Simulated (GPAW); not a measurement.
# Energy-loss spectra of TlCl at finite momentum

What would EELS show for TlCl at finite q? The cell comes from an older database entry, whose edges can differ from later determinations, mostly by under a per cent.

Main program and level: GPAW 26.7.0; DFT, LDA, plane-wave PAW (GPAW data sets), scalar-relativistic, RPA, finite momentum transfer.

The database entry behind the starting cell differs from later determinations by our own check (0.1 to 0.3 % short, probably kX units), so it need not match the best structure at ambient conditions.

## Step 1: The starting structure

It takes space group Pm-3m (No. 221, cubic). The conventional cell has a = 3.834 Å, b = 3.834 Å, c = 3.834 Å, α = 90.00°, β = 90.00°, γ = 90.00°. Nearest to Tl lie 8 Cl at 3.32 Å. Cl has 8 Tl at 3.32 Å nearest. Farther neighbours and most contacts between anions are not listed.

## Step 2: Ground state

The self-consistent density comes first; it also tells whether there is a gap, which decides the occupations and the need for a Drude term.

This step: DFT, LDA, plane-wave PAW (GPAW data sets), scalar-relativistic, ground state (GPAW 26.7.0).

Contents of gs.py:

```python
from ase import Atoms
from ase.dft.bandgap import bandgap
from gpaw import GPAW, PW, FermiDirac

atoms = Atoms(['Tl', 'Cl'],
              cell=[[3.834000000000, 0.000000000000, 0.000000000000],
                    [0.000000000000, 3.834000000000, 0.000000000000],
                    [0.000000000000, 0.000000000000, 3.834000000000]],
              scaled_positions=[[0.000000000000, 0.000000000000, 0.000000000000],
                                [0.500000000000, 0.500000000000, 0.500000000000]],
              pbc=[True, True, True])
atoms.calc = GPAW(mode=PW(400), xc='LDA', kpts={'size': (6, 6, 6), 'gamma': True},
                  occupations=FermiDirac(0.05), maxiter=150, txt='gs.txt')
print('energy (eV)', atoms.get_potential_energy())
print('Fermi level (eV)', atoms.calc.get_fermi_level())
print('valence electrons', atoms.calc.get_number_of_electrons())
print('gap (eV)', bandgap(atoms.calc, output=None)[0])
print('direct gap (eV)', bandgap(atoms.calc, direct=True, output=None)[0])
atoms.calc.write('gs.gpw')
```

Launch:

```sh
OMP_NUM_THREADS=1 python gs.py
```

Numbers of over 12 decimals in the logs are rounded to 6 here.

The log of the run:

```text
__  _  _
 | _ |_)|_||  |
 |__||  | ||/\| - 26.7.0

Versions:
  Python: 3.12.14
  ASE:    3.29.0
  Numpy:  2.5.5
  Scipy:  1.18.1
  Libxc:  7.0.0

Input parameters:
  mode=PW(ecut=400.0),
  kpts=MonkhorstPack(size=(6, 6, 6), gamma=True),
  maxiter=150,
  occupations=Occupations(name='fermi-dirac', width=0.05, fixmagmom=False),
  xc=XC(name='LDA')

Diagonalizing LCAO Hamiltonian
Converting LCAO to pw mode
   .--------.
[...]
|          2 |        -6.912 |     2.000 |
|          3 |        -6.665 |     2.000 |
[...]
|         11 |        10.560 |     0.000 |
|         12 |        10.560 |     0.000 |

Gap: 1.822 eV
Transition (v -> c):
  (s=0, k=10, n=9, [0.50, 0.00, 0.00]) -> (s=0, k=10, n=10, [0.50, 0.00, 0.00])
No difference between direct/indirect transitions

--- standard output ---
energy (eV) -7.050766
Fermi level (eV) 3.875678
valence electrons 20.0
gap (eV) 1.822453
direct gap (eV) 1.822453
[key lines of the parts left out:]
Converged in 8 steps
Free energy:      -7.050766
dipole moment: (-15.936687, -15.936687, -15.936687)  # |e|*Ang
```

The job ended after 4.9 s (1 thread of Arm Neoverse V1, shared host; peak memory 0.13 GiB).

Read-outs, printed or worked out from the files:

* energy: -7.051 eV
* Fermi energy: 3.876 eV
* gap on the k-mesh: 1.822 eV
* direct gap on the mesh: 1.822 eV
* electrons: 20

There is a gap, 1.82 eV on this mesh (points off the mesh can give less).

## Step 3: Bands for the response

At the fixed density, many empty bands are solved on the mesh of the response, since the spectrum sums over them.

This step: DFT, LDA, plane-wave PAW (GPAW data sets), scalar-relativistic, bands at fixed density (GPAW 26.7.0).

Contents of nscf.py:

```python
from ase.dft.bandgap import bandgap
from gpaw import GPAW, FermiDirac

calc = GPAW('gs.gpw').fixed_density(kpts={'size': (10, 10, 10), 'gamma': True}, nbands=45, convergence={'bands': 39},
                                    occupations=FermiDirac(0.001), txt='nscf.txt')
print('gap (eV)', bandgap(calc, output=None)[0])
print('direct gap (eV)', bandgap(calc, direct=True, output=None)[0])
print('top band over the Fermi level (eV)', min(calc.get_eigenvalues(kpt=k)[38] for k in range(len(calc.get_ibz_k_points()))) - calc.get_fermi_level())
calc.write('full.gpw', mode='all')
```

Launch:

```sh
OMP_NUM_THREADS=1 python nscf.py
```

The log of the run:

```text
Diagonalizing LCAO Hamiltonian
Converting LCAO to pw mode
convergence criteria:
- Maximum integral of absolute [eigenst]ate change: 4e-08 eV^2 / valence electron
maximum number of iterations: 150

SCF iterations
|iter     |      energy | eigst |  dens |
|iter:   1||             | +3.53 |       |
|iter:   2||             | +2.19 |       |
|iter:   3||             | +1.23 |       |
[...]
|iter:  13||             | -6.83 |       |
|iter:  14||             | -7.29 |       |
|iter:  15||             | -7.74c|       |
SCF steps: 15
  __  _  _
 | _ |_)|_||  |
 |__||  | ||/\| - 26.7.0

Versions:
  Python: 3.12.14
  ASE:    3.29.0
  Numpy:  2.5.5
  Scipy:  1.18.1
  Libxc:  7.0.0

Input parameters:
  mode=PW(ecut=400.0),
  convergence={'bands': 39},
  gpts=array([18, 18, 18]),
  kpts=MonkhorstPack(size=(10, 10, 10), gamma=True),
  maxiter=150,
  nbands=45,
  occupations=Occupations(name='fermi-dirac', width=0.001, fixmagmom=False),
  parallel={},
  xc=XC(name='LDA')

--- standard output ---
gap (eV) 1.822453
direct gap (eV) 1.822453
top band over the Fermi level (eV) 29.689711
```

Elapsed: 65 s, on 1 thread; peak memory 0.19 GiB.

## Step 4: Loss at finite momentum

The inverse dielectric function at finite momentum is what electrons and inelastic X-rays measure.

This step: DFT, LDA, plane-wave PAW (GPAW data sets), scalar-relativistic, RPA, finite momentum transfer (GPAW 26.7.0).

Contents of eels.py:

```python
import numpy as np
from gpaw.response.df import DielectricFunction

df = DielectricFunction('full.gpw', frequencies={'type': 'nonlinear', 'domega0': 0.03, 'omega2': 8},
                        ecut=50,
                        eta=0.1,
                        nbands=39,
                        txt='df.txt')
for i, q_c in enumerate([[0.1000000000, 0.1000000000, 0.0000000000], [0.2000000000, 0.2000000000, 0.0000000000], [0.3000000000, 0.3000000000, 0.0000000000], [0.5000000000, 0.5000000000, 0.0000000000], [0.8000000000, 0.8000000000, 0.0000000000], [1.0000000000, 1.0000000000, 0.0000000000]]):
    df.get_eels_spectrum(xc='RPA', q_c=np.array(q_c), filename=f'eels_{i}.csv')
```

Launch:

```sh
OMP_NUM_THREADS=1 python eels.py
```

The log of the run:

```text
Using integrator: PointIntegrator
NonLinearFrequencyDescriptor(from 0.000 to 49.845 eV, 465 points)
Nonperiodic BCs:  [False False False]
Using integrator: PointIntegrator
NonLinearFrequencyDescriptor(from 0.000 to 49.845 eV, 465 points)
Nonperiodic BCs:  [False False False]

Calculating chi0 body with:
    Ground state adapter containing:
    Number of spins: 1
    Number of kpoints: 1000
    Number of irreducible kpoints: 56
    Number of completely occupied states: 10
    Number of partially occupied states: 10

    Linear response parametrization:
    q_c: [0.1, 0.1, 0.0]
    Number of frequency points: 465
    Planewave cutoff: 50.0
    Number of bands: 39
    Number of planewaves: 45
    Broadening (eta): 0.1

Integrating chi0 body.

Symmetries of q_c:
    Direct symmetries (Uq -> q): 4
    Indirect symmetries (TUq -> q): 0
In total 4 allowed symmetries.

330 groups of equivalent kpoints. 67.0% reduction.

Integral kind: spectral function
```

Run time: 69 s. Hardware: 1 thread; peak memory 0.27 GiB.

Read-outs, printed or worked out from the files:

- centre of weight of the strongest loss peak in the window: 17.67 eV

The loss function −Im 1/ε(q,E) has structure finer than the step of the table below, so its rows give means over 1 eV, whole bins alone (the curve runs from 0 to 29.7 eV). Peaks (eV: height): q = 0.23 Å⁻¹ 9.1: 0.829, 11.6: 0.822, 17.5: 1.69, 25.4: 0.880; q = 0.46 Å⁻¹ 15.5: 0.851, 17.5: 1.52, 19.1: 1.07, 25.6: 0.787; q = 0.70 Å⁻¹ 9.8: 0.623, 17.5: 1.23, 19.9: 1.03, 25.6: 0.798; q = 1.16 Å⁻¹ 9.0: 0.329, 19.8: 0.944, 25.8: 0.829; q = 1.85 Å⁻¹ 8.5: 0.136, 29.3: 0.565.

The momentum lies along (0.71, 0.71, 0.00); shown as far as the bands summed reach, 30 eV. Loss function −Im 1/ε(q,E) against energy loss; means over each step:

```csv
energy loss (eV),q = 0.23 Å⁻¹,q = 0.46 Å⁻¹,q = 0.70 Å⁻¹,q = 1.16 Å⁻¹,q = 1.85 Å⁻¹
1,0.00134,0.00103,8.2e-4,5.1e-4,3.0e-4
2,0.00641,0.00265,0.00195,0.00132,7.5e-4
3,0.0283,0.0122,0.00616,0.00393,0.00367
4,0.0566,0.0458,0.0300,0.0146,0.0152
5,0.0914,0.0967,0.0862,0.0456,0.0351
6,0.182,0.149,0.125,0.0843,0.0471
7,0.282,0.224,0.162,0.0926,0.0659
8,0.374,0.322,0.253,0.118,0.0977
9,0.695,0.631,0.463,0.260,0.104
10,0.495,0.504,0.509,0.247,0.0695
11,0.674,0.516,0.357,0.272,0.0823
12,0.641,0.475,0.342,0.196,0.120
13,0.542,0.454,0.368,0.216,0.111
14,0.675,0.601,0.491,0.315,0.168
15,0.759,0.751,0.629,0.313,0.160
16,0.748,0.710,0.647,0.375,0.167
17,1.08,1.01,0.872,0.472,0.215
18,1.20,1.16,1.01,0.589,0.222
19,0.886,0.929,0.913,0.703,0.230
20,0.745,0.852,0.993,0.852,0.268
21,0.725,0.795,0.839,0.798,0.308
22,0.657,0.651,0.699,0.628,0.315
23,0.512,0.551,0.589,0.626,0.396
24,0.538,0.560,0.572,0.640,0.379
25,0.738,0.666,0.639,0.710,0.421
26,0.756,0.711,0.719,0.760,0.461
27,0.604,0.609,0.591,0.611,0.501
28,0.513,0.545,0.575,0.592,0.525
29,0.448,0.466,0.501,0.554,0.555
```

## Step 5: Outcome

```json
{"centre of weight of the strongest loss peak in the window (loss at finite momentum, q = 0.23 per Å)": "17.7 eV"}
```

**Reading.** At q = 0.23 Å⁻¹ the loss function has distinct maxima near 15.6 eV, 17.5 eV, 19.1 eV and 25.5 eV. Heights and fine structure depend on the k-mesh and the broadening typed. Spin-orbit coupling is left out although heavy atoms are present. The window ends at 30 eV, and stronger loss can lie above it. Excitons are missing, and the LDA gap sets the onset of loss too low as a rule.

[Machine, clock and banner lines and Python warnings are left out of the logs.]

[Logs are printed without paths, hosts, clocks, repeated set-up lines and the standing remarks that a program may print on its own settings, such as how far it seeks lower states.]

[Hosts, paths, dates, database ids (printed as entryN), source tags and the programs' standing remarks are cut or masked in the printed files.]
